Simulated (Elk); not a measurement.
## How all numerical settings together moves the magnetism of CrIr3

Wanted: the cheapest choice of all numerical settings together that holds the magnetic results of CrIr3.

Main program and level: Elk 11.2.3 (patched build); revPBE; all-electron APW+lo, Dirac cores, scalar-relativistic bands.

## (1) The structure

Symmetry: Pm-3m, No. 221, cubic system. Conventional cell: a = 3.814 Å, b = 3.814 Å, c = 3.814 Å, α = 90.00°, β = 90.00°, γ = 90.00°. Cr has 12 Ir at 2.70 Å nearest. Ir has 4 Cr at 2.70 Å and 8 Ir at 2.70 Å nearest. Farther neighbours are not listed.

The cell comes from a database of computed structures and need not be the stable phase.

## (2) Rung 1 (rgkmax 5, mesh 4×4×4), start ferro +

Several settings change at once from rung to rung, from a quick look to a careful run; the headings and inputs name them.

The last three numbers of an atom's line are a seed field in its sphere. It points against the wanted moment and shrinks by the factor reducebf each loop.

elk.in

```
tasks
  0

xctype
  21

rgkmax
  5.0

nempty
  4

swidth
  0.003

reducebf
  0.5

epsengy
  1e-05

maxscl
  100

lmaxi
  3

nrmtscf
  2.0

lmaxapw
  6

lmaxo
  4

gmaxvr
  10.0

spinpol
  .true.

sppath
  './'

avec
  7.20767511283 0.00000000000 0.00000000000
  0.00000000000 7.20767511283 0.00000000000
  0.00000000000 0.00000000000 7.20767511283

atoms
  2
  'Cr.in'
  1
  0.0000000000 0.0000000000 0.0000000000   0.000000 0.000000 -0.187500
  'Ir.in'
  3
  0.0000000000 0.5000000000 0.5000000000   0.000000 0.000000 0.000000
  0.5000000000 0.5000000000 0.0000000000   0.000000 0.000000 0.000000
  0.5000000000 0.0000000000 0.5000000000   0.000000 0.000000 0.000000

ngridk
  4 4 4
```

Run with:

```bash
> OMP_NUM_THREADS=2 elk
```

Numbers of over 12 decimals in the logs are rounded to 6 here.

The program printed:

```text
Warning(init1): few empty states an atom for a second variation :    4.000000000
 they are its basis, with spin, DFT+U, afieldc (12 by default), in Hartree-Fock and RDMFT; 30 and more for pressures
Warning(gndstate): core states of species 2 leak from the muffin-tin :   0.9933326677E-03
Warning(gndstate): degenerate sets left as the solver has them : 1

--- INFO.OUT ---
┌─────────────────────────┐
│ Elk code version 11.2.3 │
└─────────────────────────┘

All units are atomic (Hartree, Bohr, etc.)

┌─────────────────────────────────────────────────┐
│ Ground-state run starting from atomic densities │
└─────────────────────────────────────────────────┘

Lattice vectors :
   7.207675113       0.000000000       0.000000000
   0.000000000       7.207675113       0.000000000
   0.000000000       0.000000000       7.207675113

Species : 1 (Cr)
 parameters loaded from : Cr.in
 name : chromium
 nuclear charge    :   -24.00000000
 electronic charge :    24.00000000
 atomic mass :    94783.09202
 muffin-tin radius :    2.400000000
 number of radial points in muffin-tin :    997
 inner part over the whole radius :   0.9957795670E-02
 number on inner part of muffin-tin    :    715
 approximate nuclear radius :   0.6987106690E-04
 number of mesh points to nuclear radius :    358
 atomic positions (lattice), magnetic fields (Cartesian) :
  1 :   0.00000000  0.00000000  0.00000000    0.00000000  0.00000000 -0.18750000

Species : 2 (Ir)
 parameters loaded from : Ir.in
 name : iridium
 nuclear charge    :   -77.00000000
 electronic charge :    77.00000000
 atomic mass :    350390.1562
 muffin-tin radius :    2.523297974
 number of radial points in muffin-tin :   1397
 inner part over the whole radius :   0.9892926437E-02
 number on inner part of muffin-tin    :   1016
 approximate nuclear radius :   0.1024342351E-03
 number of mesh points to nuclear radius :    562
 atomic positions (lattice), magnetic fields (Cartesian) :
  1 :   0.00000000  0.50000000  0.50000000    0.00000000  0.00000000  0.00000000
  2 :   0.50000000  0.50000000  0.00000000    0.00000000  0.00000000  0.00000000
  3 :   0.50000000  0.00000000  0.50000000    0.00000000  0.00000000  0.00000000

Total number of atoms per unit cell :    4
Total muffin-tin volume :    259.7961487
 ratio of muffin-tin to unit cell volume :   0.6938204578

Spin treatment :
 spin-polarised
 global magnetic field (Cartesian) :    0.000000000       0.000000000       0.000000000
 collinear magnetisation in z-direction

Number of Bravais lattice symmetries :   48
Number of crystal symmetries         :   48
Crystal has inversion symmetry
Real symmetric eigensolver will be used

k-point grid :      4     4     4
k-point offset :    0.000000000       0.000000000       0.000000000
k-point set is reduced with full crystal symmetry group
Total number of k-points :       10

Muffin-tin radius times maximum |G+k| :    5.000000000
 using average radius
Maximum |G+k| for APW functions       :    2.006039398
Maximum (1/2)|G+k|²                   :    2.012097032
Maximum |G| for potential and density :    10.00000000
Constant for pseudocharge density :    6
 order of it for each species :   11  11
 order of it for pair densities of each species (exact exchange by exxq0 0: 11) :    4   4
Radial integration step length :    1

G-vector grid sizes :     24    24    24
Number of G-vectors :     6355

Maximum angular momentum used for
 APW functions            :    6
 outer part of muffin-tin :    4
 inner part of muffin-tin :    3

Number of empty states         :     16
Total number of valence states :    134
Total number of core states    :    154

Third-order local-orbitals added for an l without core states : T
Total number of local-orbitals :    137

Exchange-correlation functional :     21     0     0
 Revised PBE, Zhang-Yang, Phys. Rev. Lett. 80, 890 (1998)
 gradient requirement :    1
 generalised gradient approximation (GGA)

Smearing type :    3
 Fermi-Dirac
Smearing width :   0.3000000000E-02
Effective electronic temperature (K) :    947.3250744

Mixing type :    3
 Broyden mixing, J. Phys. A: Math. Gen. 17, L317 (1984)

Kohn-Sham potential initialised from atomic data

┌──────────────────────────────┐
│ Self-consistent loop started │
└──────────────────────────────┘

┌─────────────────┐
│ Loop number : 1 │
└─────────────────┘

Energies :
 Fermi                       :     0.347791
 sum of occupied eigenvalues :     -33511.581981165
 electron kinetic            :      62116.682208619
 core electron kinetic       :      59729.475948710
 Coulomb                     :     -115646.05749740
 Coulomb potential           :     -94162.076450344
 nuclear-nuclear             :     -5499.8950597359
 electron-nuclear            :     -126291.95461132
 Hartree                     :      16145.792173655
 Madelung                    :     -68565.019272229
 xc potential                :     -1466.1690709748
 xc effective B-field        :    -0.52825847433094E-02
 external B-field            :      0.000000
 exchange                    :     -1081.1833456963
 correlation                 :     -15.339778400428
 electron entropic           :    -0.19372446735821E-02
 total energy                :     -54625.900350124
 (external B-field energy excluded from total)

Density of states at Fermi energy :    67.47386085
 (states/Hartree/unit cell)

Estimated indirect band gap :   0.9645298873E-03
 from k-point 1 to k-point 4
Estimated direct band gap   :   0.1923407428E-01
 at k-point 3

Charges :
 core                        :    154.0000000
 valence                     :    101.0000000
 interstitial                :    6.120826825
 muffin-tins (core leakage)
  species : 1 (Cr)
   atom 1                    :    20.57525826     ( -0.2617308024E-06)
  species : 2 (Ir)
   atom 1                    :    76.10130497     (  0.1089558019E-02)
   atom 2                    :    76.10130497     (  0.1089558019E-02)
   atom 3                    :    76.10130497     (  0.1089558019E-02)
 total in muffin-tins        :    248.8791732
 total calculated charge     :    254.9621245
 total charge                :    255.0000000
 error                       :   0.3787548790E-01

Moments :
 interstitial                :   0.3808546200E-01
 muffin-tins
  species : 1 (Cr)
   atom 1                    :   0.4648730594
  species : 2 (Ir)
   atom 1                    :  -0.1076235027
   atom 2                    :  -0.1076235027
   atom 3                    :  -0.1076235027
 total in muffin-tins        :   0.1420025513
 total moment                :   0.1800880133

[... earlier loops left out ...]

┌──────────────────┐
│ Loop number : 24 │
└──────────────────┘

Energies :
 Fermi                       :     0.426030
 sum of occupied eigenvalues :     -33491.637818923
 electron kinetic            :      62129.330431120
 core electron kinetic       :      59729.883909875
 Coulomb                     :     -115657.81778213
 Coulomb potential           :     -94186.635590149
 nuclear-nuclear             :     -5499.8950597359
 electron-nuclear            :     -126291.00084531
 Hartree                     :      16133.078122914
 Madelung                    :     -68564.499987057
 xc potential                :     -1434.3027863930
 xc effective B-field        :    -0.29873319433132E-01
 external B-field            :      0.000000
 exchange                    :     -1082.2540352486
 correlation                 :     -15.322909406732
 electron entropic           :    -0.17408873664990E-02
 total energy                :     -54626.066036555
 (external B-field energy excluded from total)

Density of states at Fermi energy :    55.94433715
 (states/Hartree/unit cell)

Estimated indirect band gap :   0.3655549223E-02
 from k-point 3 to k-point 2
Estimated direct band gap   :   0.4353795429E-02
 at k-point 3

Charges :
 core                        :    154.0000000
 valence                     :    101.0000000
 interstitial                :    5.624471504
 muffin-tins (core leakage)
  species : 1 (Cr)
   atom 1                    :    22.80243647     ( -0.2617321488E-06)
  species : 2 (Ir)
   atom 1                    :    75.52436401     (  0.9933326677E-03)
   atom 2                    :    75.52436401     (  0.9933326677E-03)
   atom 3                    :    75.52436401     (  0.9933326677E-03)
 total in muffin-tins        :    249.3755285
 total calculated charge     :    254.9654062
 total charge                :    255.0000000
 error                       :   0.3459381820E-01

Moments :
 interstitial                :   0.2553578216E-01
 muffin-tins
  species : 1 (Cr)
   atom 1                    :    1.178638588
  species : 2 (Ir)
   atom 1                    :  -0.1569192986
   atom 2                    :  -0.1569192986
   atom 3                    :  -0.1569192986
 total in muffin-tins        :   0.7078806918
 total moment                :   0.7334164740

┌──────────────────────────────┐
│ Self-consistent loop stopped │
└──────────────────────────────┘

Warning : core states of species 2 leak from the muffin-tin :   0.9933326677E-03

Warning : degenerate sets left as the solver has them : 1

Wrote STATE.OUT
```

The job ended after 87 s (2 threads of Arm Neoverse V2, shared host; peak memory 0.32 GiB).

Spin moment in the muffin-tin sphere by atom:

| atom | spin moment in the muffin-tin sphere (μB) |
| --- | --- |
| Cr1 | 1.18 |
| Ir2 | -0.16 |
| Ir3 | -0.16 |
| Ir4 | -0.16 |

Read from the output:

- magnetization: 0.7334 μB
- final state: ferromagnetic

After 24 cycles the largest moment stands at 1.18 μB.

## (3) Rung 2 (rgkmax 6, mesh 4×4×4), start ferro +

elk.in: that of step 2 with these lines changed.

```diff
@@ -7,6 +7,6 @@
 rgkmax
-  5.0
+  6.0
 
 nempty
-  4
+  6
 
@@ -34,6 +34,6 @@
 lmaxo
-  4
+  6
 
 gmaxvr
-  10.0
+  12.0
```

Run with:

```bash
> OMP_NUM_THREADS=2 elk
```

The program printed:

```text
Warning(init1): few empty states an atom for a second variation :    6.000000000
 they are its basis, with spin, DFT+U, afieldc (12 by default), in Hartree-Fock and RDMFT; 30 and more for pressures
Warning(gndstate): core states of species 2 leak from the muffin-tin :   0.1000997995E-02

--- INFO.OUT ---
┌─────────────────────────┐
│ Elk code version 11.2.3 │
└─────────────────────────┘

All units are atomic (Hartree, Bohr, etc.)

┌─────────────────────────────────────────────────┐
│ Ground-state run starting from atomic densities │
└─────────────────────────────────────────────────┘

Lattice vectors :
   7.207675113       0.000000000       0.000000000
   0.000000000       7.207675113       0.000000000
   0.000000000       0.000000000       7.207675113

Species : 1 (Cr)
 muffin-tin radius :    2.400000000
 atomic positions (lattice), magnetic fields (Cartesian) :
  1 :   0.00000000  0.00000000  0.00000000    0.00000000  0.00000000 -0.18750000

Species : 2 (Ir)
 muffin-tin radius :    2.523297974
 atomic positions (lattice), magnetic fields (Cartesian) :
  1 :   0.00000000  0.50000000  0.50000000    0.00000000  0.00000000  0.00000000
  2 :   0.50000000  0.50000000  0.00000000    0.00000000  0.00000000  0.00000000
  3 :   0.50000000  0.00000000  0.50000000    0.00000000  0.00000000  0.00000000

Total number of atoms per unit cell :    4
Total muffin-tin volume :    259.7961487
 ratio of muffin-tin to unit cell volume :   0.6938204578

Spin treatment :
 spin-polarised
 global magnetic field (Cartesian) :    0.000000000       0.000000000       0.000000000
 collinear magnetisation in z-direction

Number of Bravais lattice symmetries :   48
Number of crystal symmetries         :   48
Crystal has inversion symmetry
[...]
nuclear-nuclear             :     -5499.8950442951
 electron-nuclear            :     -126291.79135307
 Hartree                     :      16134.343382388
 Madelung                    :     -68568.071354799
 xc potential                :     -1434.3172904965
 xc effective B-field        :    -0.59054327887845E-01
 external B-field            :      0.000000
 exchange                    :     -1082.2836658043
 correlation                 :     -15.319471552713
 electron entropic           :    -0.22298368853675E-02
 total energy                :     -54626.376050169
 (external B-field energy excluded from total)

Density of states at Fermi energy :    74.41133792
 (states/Hartree/unit cell)

Estimated indirect band gap :   0.1699535383E-02
 from k-point 4 to k-point 4
Estimated direct band gap   :   0.1699535383E-02
 at k-point 4

Charges :
 core                        :    154.0000000
 valence                     :    101.0000000
 interstitial                :    5.313830364
 muffin-tins (core leakage)
  species : 1 (Cr)
   atom 1                    :    22.82026621     ( -0.2617318948E-06)
  species : 2 (Ir)
   atom 1                    :    75.62196781     (  0.1000997995E-02)
   atom 2                    :    75.62196781     (  0.1000997995E-02)
   atom 3                    :    75.62196781     (  0.1000997995E-02)
 total in muffin-tins        :    249.6861696
 total calculated charge     :    254.9964568
 total charge                :    255.0000000
 error                       :   0.3543241115E-02

Moments :
 interstitial                :   0.3352253457E-01
 muffin-tins
  species : 1 (Cr)
   atom 1                    :    1.667077789
  species : 2 (Ir)
   atom 1                    :  -0.2348608918
   atom 2                    :  -0.2348608918
   atom 3                    :  -0.2348608918
 total in muffin-tins        :   0.9624951135
 total moment                :   0.9960176480

┌──────────────────────────────┐
│ Self-consistent loop stopped │
└──────────────────────────────┘

Warning : core states of species 2 leak from the muffin-tin :   0.1000997995E-02

Wrote STATE.OUT
```

The job ended after 2.5 min (2 threads; peak memory 0.37 GiB).

Spin moment in the muffin-tin sphere by atom:

| atom | spin moment in the muffin-tin sphere (μB) |
| --- | --- |
| Cr1 | 1.67 |
| Ir2 | -0.23 |
| Ir3 | -0.23 |
| Ir4 | -0.23 |

This step gave:

```yaml
magnetization: 0.9960 μB
final_state: ferromagnetic
```

The largest moment moves by +0.49 μB from rung 1, at 1.7 times its CPU time.

## (4) Rung 3 (rgkmax 7, mesh 6×6×6), start ferro +

elk.in: that of step 3 with these lines changed.

```diff
@@ -7,6 +7,6 @@
 rgkmax
-  6.0
+  7.0
 
 nempty
-  6
+  10
 
@@ -31,3 +31,3 @@
 lmaxapw
-  6
+  8
 
@@ -62,2 +62,2 @@
 ngridk
-  4 4 4
+  6 6 6
```

Run with:

```bash
> OMP_NUM_THREADS=2 elk
```

The program printed:

```text
Warning(init1): few empty states an atom for a second variation :    10.00000000
 they are its basis, with spin, DFT+U, afieldc (12 by default), in Hartree-Fock and RDMFT; 30 and more for pressures
Warning(gndstate): core states of species 2 leak from the muffin-tin :   0.1005504974E-02

--- INFO.OUT ---
┌─────────────────────────┐
│ Elk code version 11.2.3 │
└─────────────────────────┘

All units are atomic (Hartree, Bohr, etc.)

┌─────────────────────────────────────────────────┐
│ Ground-state run starting from atomic densities │
[...]
error                       :   0.4823141077E-02

Moments :
 interstitial                :   0.4449430579E-01
 muffin-tins
  species : 1 (Cr)
   atom 1                    :    1.773367430
  species : 2 (Ir)
   atom 1                    :  -0.1928952070
   atom 2                    :  -0.1928952070
   atom 3                    :  -0.1928952070
 total in muffin-tins        :    1.194681809
 total moment                :    1.239176115

┌──────────────────────────────┐
│ Self-consistent loop stopped │
└──────────────────────────────┘

Warning : core states of species 2 leak from the muffin-tin :   0.1005504974E-02

Wrote STATE.OUT

[key lines of the parts left out:]
total energy                :     -54626.475094134
```

Run time: 6.2 min. Hardware: 2 threads; peak memory 0.39 GiB; 12 min of CPU time.

Read from the output:

```yaml
magnetization: 1.239 μB
final_state: ferromagnetic
largest_moment: 1.773 μB
```

The largest moment moves by +0.11 μB from rung 2, at 2.5 times its CPU time.

## (5) Rung 4 (rgkmax 8, mesh 8×8×8), start ferro +

elk.in: that of step 4 with these lines changed.

```diff
@@ -7,6 +7,6 @@
 rgkmax
-  7.0
+  8.0
 
 nempty
-  10
+  16
 
@@ -31,9 +31,9 @@
 lmaxapw
+  10
+
+lmaxo
   8
 
-lmaxo
-  6
-
 gmaxvr
-  12.0
+  16.0
 
@@ -62,2 +62,2 @@
 ngridk
-  6 6 6
+  8 8 8
```

Run with:

```bash
> OMP_NUM_THREADS=2 elk
```

The program printed:

```text
Warning(gndstate): core states of species 2 leak from the muffin-tin :   0.1006632223E-02

--- INFO.OUT ---
┌─────────────────────────┐
│ Elk code version 11.2.3 │
└─────────────────────────┘

All units are atomic (Hartree, Bohr, etc.)

┌─────────────────────────────────────────────────┐
│ Ground-state run starting from atomic densities │
└─────────────────────────────────────────────────┘

Lattice vectors :
   7.207675113       0.000000000       0.000000000
   0.000000000       7.207675113       0.000000000
[...]
error                       :   0.3145046637E-02

Moments :
 interstitial                :   0.3903616083E-01
 muffin-tins
  species : 1 (Cr)
   atom 1                    :    1.790785291
  species : 2 (Ir)
   atom 1                    :  -0.1936445734
   atom 2                    :  -0.1936445734
   atom 3                    :  -0.1936445734
 total in muffin-tins        :    1.209851571
 total moment                :    1.248887732

┌──────────────────────────────┐
│ Self-consistent loop stopped │
└──────────────────────────────┘

Warning : core states of species 2 leak from the muffin-tin :   0.1006632223E-02

Wrote STATE.OUT

[key lines of the parts left out:]
total energy                :     -54626.505757699
```

Run time: 21 min. Hardware: 2 threads; peak memory 0.53 GiB.

This step gave:

| Item | Value |
| --- | --- |
| magnetization | 1.249 μB |
| final state | ferromagnetic |
| largest moment | 1.791 μB |

The largest moment moves by +0.02 μB from rung 3, at 3.3 times its CPU time.

## (6) The rungs together

Ladder, by row:

| rung | rgkmax | mesh | empty states an atom | state from the first start | moment, first (μB) | CPU time (s) |
| --- | --- | --- | --- | --- | --- | --- |
| 1 | 5 | 4x4x4 | 4 | ferromagnetic | 1.179 | 167.9 |
| 2 | 6 | 4x4x4 | 6 | ferromagnetic | 1.667 | 292 |
| 3 | 7 | 6x6x6 | 10 | ferromagnetic | 1.773 | 738.3 |
| 4 | 8 | 8x8x8 | 16 | ferromagnetic | 1.791 | 2439 |

## (7) What came out

```yaml
range_of_the_moment_in_the_table_first_start: 1.18 to 1.79 μB
range_of_cpu_time: 2.8 min to 41 min
first_rung_from_which_all_stay_within_0p03_mu_b_of_the_last: 3
```

In words: From rung 3 on the result stays within 0.017 μB of the last rung, inside the margin of 0.03 μB set for it, at 30 % of the last rung's cost. Only the parallel start was run, so no other order was compared.

[Logs and program files are shortened in this print: banners, set-up blocks, solver, clock and traceback lines can be left out without a mark of their own.]

[Logs are printed without paths, hosts, clocks, repeated set-up lines and the standing remarks that a program may print on its own settings, such as how far it seeks lower states.]

[Hosts, paths, dates, database ids (printed as entryN), source tags and the programs' standing remarks are cut or masked in the printed files.]

[Where a cell is said to come from a database of computed structures, the database is the Materials Project.]
